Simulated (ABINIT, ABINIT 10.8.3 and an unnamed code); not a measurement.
# Excitons of ZnSe (Stilleite): kernels and approximations

Wanted: excitons and ε₂ of ZnSe (Stilleite), with cost.

Main program and level: ABINIT 10.8.3 and the unnamed code; PBE and many-body steps on it, plane waves.

Most raw output is cut from this account.

**1. The starting structure**

The structure is cubic, space group F-43m (No. 216). Conventional cell: a = 5.668 Å, b = 5.668 Å, c = 5.668 Å, α = 90.00°, β = 90.00°, γ = 90.00°. Nearest to Zn lie 4 Se at 2.45 Å. Nearest to Se lie 4 Zn at 2.45 Å. Farther neighbours and most contacts between anions are not listed.

The cell and positions come from the Crystallography Open Database and are kept as given unless a step says otherwise.

**2. Empty states on the mesh, 4×4×4 mesh, 57 bands**

This step: ABINIT 10.8.3; DFT, PBE, plane waves, norm-conserving pseudopotentials.

The sums over transitions need many empty states on a uniform mesh; this step solves for them.

run.abi reads:

```
acell 3*1.0 Angstrom
rprim 
  -0.000000000000 2.833800000000 2.833800000000
  2.833800000000 -0.000000000000 2.833800000000
  2.833800000000 2.833800000000 0.000000000000
ntypat 2
znucl 30 34
natom 2
typat 1 2
xred 
  0.000000000000 0.000000000000 0.000000000000
  0.250000000000 0.250000000000 0.250000000000
pp_dirpath "pseudos"
pseudos "Zn.upf, Se.upf"
ecut 48
ngkpt 4 4 4
nshiftk 1
shiftk 0 0 0
kptopt 1
chksymbreak 0
iscf -2
irdden 1
istwfk *1
nband 57
nbdbuf 4
tolwfr 1e-09
nstep 60
prtvol 0
indata_prefix "in"
outdata_prefix "out"
tmpdata_prefix "tmp"
```

Started as:

```
> OMP_NUM_THREADS=1 mpirun -n 4 abinit run.abi > log
```

Numbers from this step:

```yaml
gap: 1.288 eV
k_of_the_valence_top: 0, 0, 0
k_of_the_conduction_bottom: 0, 0, 0
least_direct_gap: 1.288 eV
k_points_computed: 8
lowest_point_of_the_top_converged_band_above_the_valence_top: 37.86 eV
```

On this mesh the gap is 1.288 eV.

The density comes from a self-consistent run that is not shown.

**3. Screening, 4×4×4 mesh, 53 bands, screening to 98 eV**

The RPA dielectric matrix is built and inverted for each q.

This step: RPA screening on PBE, plane waves, norm-conserving pseudopotentials.

run.abi, as its differences from that of step 2:

```diff
@@ -20,10 +20,11 @@
 chksymbreak 0
-iscf -2
-irdden 1
 istwfk *1
-nband 57
-nbdbuf 4
-tolwfr 1e-09
-nstep 60
-prtvol 0
+occopt 1
+irdwfk 1
+optdriver 3
+nband 53
+ecuteps 3.6
+inclvkb 2
+awtr 1
+symchi 1
 indata_prefix "in"
```

Numbers from this step:

```yaml
eps_infinity_with_local_fields_on_this_mesh_along_the_program_s_q_direction: 13.45
the_same_without_local_fields: 14.43
plasma_frequency: 36.51 eV
plane_waves_in_the_screening_matrix: 113
```

Local fields lower ε∞ by 7 %. On a Γ-centred mesh this coarse the value itself is usually too large, while a short band sum pulls it down.

**4. Self-energy, 4×4×4 mesh, 53 bands, screening to 98 eV**

The self-energy is evaluated for the states that the input lists, and the levels follow from it, in one-shot runs by the linearised quasiparticle equation.

This step: G0W0 on PBE, plane waves, norm-conserving pseudopotentials.

run.abi, as its differences from that of step 3:

```diff
@@ -23,8 +23,15 @@
 irdwfk 1
-optdriver 3
+optdriver 4
 nband 53
+gwcalctyp 0
+ecutsigx 48
+symsigma 1
+nkptgw 1
+kptgw 
+  0.0000000000 0.0000000000 0.0000000000
+bdgw 
+  20 26
 ecuteps 3.6
-inclvkb 2
-awtr 1
-symchi 1
+irdscr 1
+ppmodel 1
 indata_prefix "in"
```

Numbers from this step:

- G0W0 gap on the points computed: 2.024 eV
- starting gap on the mesh: 1.288 eV
- k of the valence top: 0, 0, 0
- k of the conduction bottom: 0, 0, 0
- least direct G0W0 gap on the computed points: 2.024 eV

The gap on the mesh goes from 1.29 eV to 2.02 eV, a correction of +0.74 eV.

The gap opens by 0.736 eV; the next steps shift the empty bands rigidly by 0.736 eV.

**5. Excitons**

Light makes an electron and a hole together. The Bethe-Salpeter equation adds their screened attraction and their exchange, in a window of bands around the gap.

This step: Bethe-Salpeter equation on PBE with a scissors shift, plane waves, norm-conserving pseudopotentials.

run.abi, as its differences from that of step 4:

```diff
@@ -23,15 +23,17 @@
 irdwfk 1
-optdriver 4
-nband 53
-gwcalctyp 0
-ecutsigx 48
-symsigma 1
-nkptgw 1
-kptgw 
-  0.0000000000 0.0000000000 0.0000000000
-bdgw 
-  20 26
+optdriver 99
+bs_calctype 1
+mbpt_sciss 0.736 eV
+bs_loband 20
+nband 26
+bs_exchange_term 1
+bs_coulomb_term 11
+bs_coupling 0
+bs_algorithm 1
+bs_freq_mesh 0 8 0.05 eV
+zcut 0.15 eV
 ecuteps 3.6
+ecutwfn 24
+inclvkb 2
 irdscr 1
-ppmodel 1
 indata_prefix "in"
```

This step gave:

- direct gap of the transition levels: 2.024 eV
- transitions in the window: 768
- first strong exciton (over a fiftieth of the strongest listed): 1.816 eV
- lowest state: 1.816 eV
- binding of the lowest state below the direct gap: 0.2080 eV
- Coulomb term of one mesh cell: 0.2129 eV

The binding is 0.98 times the screened Coulomb term of one mesh cell (0.21 eV), so it is not shown settled.

The lowest state lies at 1.816 eV, 0.208 eV under the direct gap.

Lines within 3 meV are set at the lowest of them, and the highest group, which the list may cut short, is left out. Lines of the exciton spectrum (strongest = 100):

```
position (eV)  lines merged  oscillator strength, relative
        1.816             3                            100
        3.629             1                             42
        3.643             2                             77
        3.727             1                            0.0
        3.733             2                            0.3
        3.755             2                            0.3
```

The ε₂ has structure finer than the step of the table below, so its rows give means over 0.25 eV, whole bins alone (the curve runs from 0 to 7.95 eV). Peaks (eV: height): BSE 1.800: 29.9, 3.650: 37.0, 5.550: 29.5, 7.450: 7.72; no electron-hole interaction 2.000: 24.1, 4.000: 28.4, 6.050: 35.9, 7.650: 10.7; Kohn-Sham, no shift 1.300: 24.5, 3.250: 28.7, 5.300: 35.7, 6.950: 10.6.

Mean over the three Cartesian directions of q; broadening 0.15 eV; transition window only. Limits: finite bands, cutoff and mesh; no spin-orbit coupling; coarse k mesh; exciton not shown settled in the k mesh. Table of ε₂ by photon energy; means over each step:

```
photon energy (eV)    BSE  no electron-hole interaction  Kohn-Sham, no shift
              0.25  0.142                        0.0877                0.310
              0.50  0.316                         0.190                0.777
              0.75  0.571                         0.328                 1.84
              1.00   1.04                         0.548                 5.98
              1.25   2.16                         0.974                 19.7
              1.50   6.35                          2.07                 9.65
              1.75   22.9                          6.59                 2.85
              2.00   14.0                          20.1                 1.59
              2.25   3.95                          8.95                 1.40
              2.50   2.15                          2.78                 1.78
              2.75   1.93                          1.61                 3.27
              3.00   2.65                          1.45                 10.2
              3.25   5.79                          1.86                 25.4
              3.50   21.7                          3.46                 14.9
              3.75   25.7                          11.0                 4.65
              4.00   9.89                          25.5                 2.49
              4.25   3.83                          14.1                 2.20
              4.50   2.31                          4.43                 2.93
              4.75   2.23                          2.46                 6.16
              5.00   3.31                          2.23                 19.5
              5.25   8.56                          3.02                 32.7
              5.50   25.0                          6.55                 19.9
              5.75   21.0                          20.6                 9.55
              6.00   11.7                          32.9                 4.58
              6.25   6.79                          18.8                 2.77
              6.50   3.93                          9.25                 2.64
              6.75   2.51                          4.39                 5.89
              7.00   2.03                          2.73                 9.02
              7.25   3.75                          2.71                 7.01
              7.50   6.80                          6.26                 3.44
              7.75   5.02                          8.88                 2.86
```

**6. Triplet (no exchange term)**

run.abi, as its differences from that of step 5:

```diff
@@ -27,4 +27,4 @@
 bs_loband 20
-nband 26
-bs_exchange_term 1
+nband 24
+bs_exchange_term 0
 bs_coulomb_term 11
@@ -32,3 +32,3 @@
 bs_algorithm 1
-bs_freq_mesh 0 8 0.05 eV
+bs_freq_mesh 0 6 0.05 eV
 zcut 0.15 eV
```

The lowest triplet lies at 1.799 eV; without spin-orbit coupling triplets are dark, so no spectrum is read.

**7. Beyond Tamm-Dancoff**

run.abi, as its differences from that of step 6:

```diff
@@ -28,5 +28,5 @@
 nband 24
-bs_exchange_term 0
+bs_exchange_term 1
 bs_coulomb_term 11
-bs_coupling 0
+bs_coupling 1
 bs_algorithm 1
```

Numbers from this step:

```
direct gap of the transition levels              : 2.024 eV
transitions in the window                        : 384
lowest state                                     : 1.82 eV
binding of the lowest state below the direct gap : 0.2040 eV
Coulomb term of one mesh cell                    : 0.2129 eV
```

The binding is 0.96 times the screened Coulomb term of one mesh cell (0.21 eV), so it is not shown settled.

The lowest state lies at 1.820 eV, 0.204 eV under the direct gap.

Mean over the three Cartesian directions of q; broadening 0.15 eV; transition window only. Limits: finite bands, cutoff and mesh; no spin-orbit coupling; coarse k mesh; exciton not shown settled in the k mesh. The ε₂ by photon energy; read off at these points:

```
photon energy (eV)     BSE  no electron-hole interaction  Kohn-Sham, no shift
              0.00       0                             0                    0
              0.15  0.0804                         0.051                0.174
              0.30   0.167                         0.105                0.374
              0.50   0.303                         0.187                0.751
              0.65   0.435                         0.262                 1.22
              0.80   0.612                         0.357                 2.10
              0.95   0.870                         0.484                 4.06
              1.15    1.47                         0.744                 13.3
              1.30    2.37                          1.07                 24.5
              1.45    4.33                          1.65                 11.6
              1.60    9.67                          2.84                 4.87
              1.75    24.7                          5.79                 2.67
              1.80    29.3                          7.73                 2.30
              1.95    16.8                          19.9                 1.66
              2.10    6.82                          19.8                 1.40
              2.25    3.60                          7.81                 1.37
              2.40    2.39                          3.71                 1.51
              2.55    1.91                          2.26                 1.88
              2.75    1.81                          1.56                 3.08
              2.90    2.06                          1.41                 5.40
              3.05    2.71                          1.44                 12.0
              3.20    4.17                          1.67                 27.1
              3.40    10.2                          2.45                 21.9
              3.55    25.9                          3.85                 10.9
              3.65    35.4                          5.79                 6.45
              3.70    31.4                          7.38                 5.18
              3.85    15.1                          17.9                 3.17
              4.00    9.59                          28.4                 2.38
              4.20    4.07                          17.5                 2.10
              4.35    2.69                          7.72                 2.25
              4.50    2.14                          4.10                 2.78
              4.65    1.99                          2.76                 3.99
              4.80    2.14                          2.24                 6.91
              5.00    2.96                          2.14                 19.6
              5.15    4.65                          2.44                 29.4
              5.30    9.21                          3.19                 35.5
              5.45    22.0                          4.92                 22.8
              5.55    28.0                          7.37                 14.2
              5.65    23.7                          12.3                 10.7
              5.80    18.3                          25.0                 6.73
              5.95    13.2                          32.1                 3.94
```

**8. Dielectric constant by perturbation theory**

This step: unnamed code; DFT, PBE, linear response to an electric field, plane waves, PAW.

The response to a uniform field gives ε∞, a yardstick for the screening that GW builds on its mesh.

input.yaml reads:

```yaml
crystal:
  lattice:
    - [0.0, 2.8338, 2.8338]
    - [2.8338, 0.0, 2.8338]
    - [2.8338, 2.8338, 0.0]
  atoms:
    - { symbol: Zn, position: [0.0, 0.0, 0.0] }
    - { symbol: Se, position: [0.25, 0.25, 0.25] }
kpoints:
  mp_grid: { grid: [6, 6, 6] }
hamiltonian:
  xc: pbe
scf:
  occupations: { method: fixed }
dielectric: {}
```

Started as:

```
> dft run input.yaml --threads 4 --pin off --max-ram 7372MiB --backend cpu --events-out ev --progress --plain --runs-dir out
```

It took 12 s on 4 threads; peak memory 0.55 GiB.

The field response gives a mean ε∞ of 7.27, which the model screening below takes as its input.

**9. Model screening**

This step: ABINIT 10.8.3; Bethe-Salpeter equation on PBE with a scissors shift, plane waves, norm-conserving pseudopotentials.

run.abi, as its differences from that of step 7:

```diff
@@ -27,8 +27,8 @@
 bs_loband 20
-nband 24
+nband 26
 bs_exchange_term 1
-bs_coulomb_term 11
-bs_coupling 1
-bs_algorithm 1
-bs_freq_mesh 0 6 0.05 eV
+bs_coulomb_term 21
+bs_coupling 0
+bs_algorithm 2
+bs_freq_mesh 0 8 0.05 eV
 zcut 0.15 eV
@@ -37,3 +37,6 @@
 inclvkb 2
-irdscr 1
+mdf_epsinf 7.27
+irdden 1
+bs_haydock_niter 300
+bs_haydock_tol -0.02 0
 indata_prefix "in"
```

Started as:

```
> OMP_NUM_THREADS=1 mpirun -n 4 abinit run.abi > log
```

This step gave:

```
direct gap of the transition levels : 2.024 eV
transitions in the window           : 768
Coulomb term of one mesh cell       : 0.3941 eV
```

The ε₂ has structure finer than the step of the table below, so its rows give means over 0.25 eV, whole bins alone (the curve runs from 0 to 7.95 eV). Peaks (eV: height): BSE 1.650: 28.2, 3.500: 34.4, 5.450: 28.9, 7.350: 7.75; no electron-hole interaction 2.000: 24.1, 4.000: 28.4, 6.050: 35.9, 7.650: 10.7; Kohn-Sham, no shift 1.300: 24.5, 3.250: 28.7, 5.300: 35.7, 6.950: 10.6.

Mean over the three Cartesian directions of q; broadening 0.15 eV; transition window only. Limits: finite bands, cutoff and mesh; no spin-orbit coupling; coarse k mesh; exciton not shown settled in the k mesh. Table of ε₂ by photon energy; means over each step:

```
photon energy (eV)    BSE  no electron-hole interaction  Kohn-Sham, no shift
              0.25  0.175                        0.0877                0.310
              0.50  0.398                         0.190                0.777
              0.75  0.760                         0.328                 1.84
              1.00   1.53                         0.548                 5.98
              1.25   3.94                         0.974                 19.7
              1.50   15.8                          2.07                 9.65
              1.75   19.1                          6.59                 2.85
              2.00   5.12                          20.1                 1.59
              2.25   2.26                          8.95                 1.40
              2.50   1.71                          2.78                 1.78
              2.75   1.98                          1.61                 3.27
              3.00   3.40                          1.45                 10.2
              3.25   9.88                          1.86                 25.4
              3.50   29.0                          3.46                 14.9
              3.75   16.8                          11.0                 4.65
              4.00   5.87                          25.5                 2.49
              4.25   2.72                          14.1                 2.20
              4.50   2.14                          4.43                 2.93
              4.75   2.55                          2.46                 6.16
              5.00   4.81                          2.23                 19.5
              5.25   15.9                          3.02                 32.7
              5.50   27.2                          6.55                 19.9
              5.75   18.1                          20.6                 9.55
              6.00   8.30                          32.9                 4.58
              6.25   5.34                          18.8                 2.77
              6.50   2.75                          9.25                 2.64
              6.75   1.99                          4.39                 5.89
              7.00   2.60                          2.73                 9.02
              7.25   6.25                          2.71                 7.01
              7.50   6.04                          6.26                 3.44
              7.75   4.75                          8.88                 2.86
```

**10. Empty states on the mesh, 6×6×6 mesh, 36 bands**

This step: DFT, PBE, plane waves, norm-conserving pseudopotentials.

run.abi reads:

```
acell 3*1.0 Angstrom
rprim 
  -0.000000000000 2.833800000000 2.833800000000
  2.833800000000 -0.000000000000 2.833800000000
  2.833800000000 2.833800000000 0.000000000000
ntypat 2
znucl 30 34
natom 2
typat 1 2
xred 
  0.000000000000 0.000000000000 0.000000000000
  0.250000000000 0.250000000000 0.250000000000
pp_dirpath "pseudos"
pseudos "Zn.upf, Se.upf"
ecut 48
ngkpt 6 6 6
nshiftk 1
shiftk 0.11 0.21 0.31
kptopt 3
chksymbreak 0
iscf -2
irdden 1
istwfk *1
nband 36
nbdbuf 4
tolwfr 1e-09
nstep 60
prtvol 0
indata_prefix "in"
outdata_prefix "out"
tmpdata_prefix "tmp"
```

This step gave:

- gap: 1.548 eV
- k of the valence top: 0.0183, 0.035, 0.0517
- k of the conduction bottom: 0.0183, 0.035, 0.0517
- least direct gap: 1.548 eV
- k points computed: 216
- lowest point of the top converged band, above the valence top: 13.42 eV

On this mesh the gap is 1.548 eV.

(Continued in part 2 of 2.)

[Paths, hosts, dates, memory and timing lines, banners, echoed tables and standing remarks are left out of the program output.]

[Logs are printed without paths, hosts, clocks, repeated set-up lines and the standing remarks that a program may print on its own settings, such as how far it seeks lower states.]

[Runs of the session that timed out or met a known fault of the program may be left out.]

[Hosts, paths, dates, database ids (printed as entryN), source tags and the programs' standing remarks are cut or masked in the printed files.]

[G0W0 gaps are taken among the corrected bands and points alone; a level outside them can change the order at an edge.]

[Where the unnamed code stands beside ABINIT at settings called matched, ABINIT's density can come from a denser mesh and the files from another edition; pairs whose starting gaps differed by over 0.03 eV were left out, so agreement reads better than it is.]
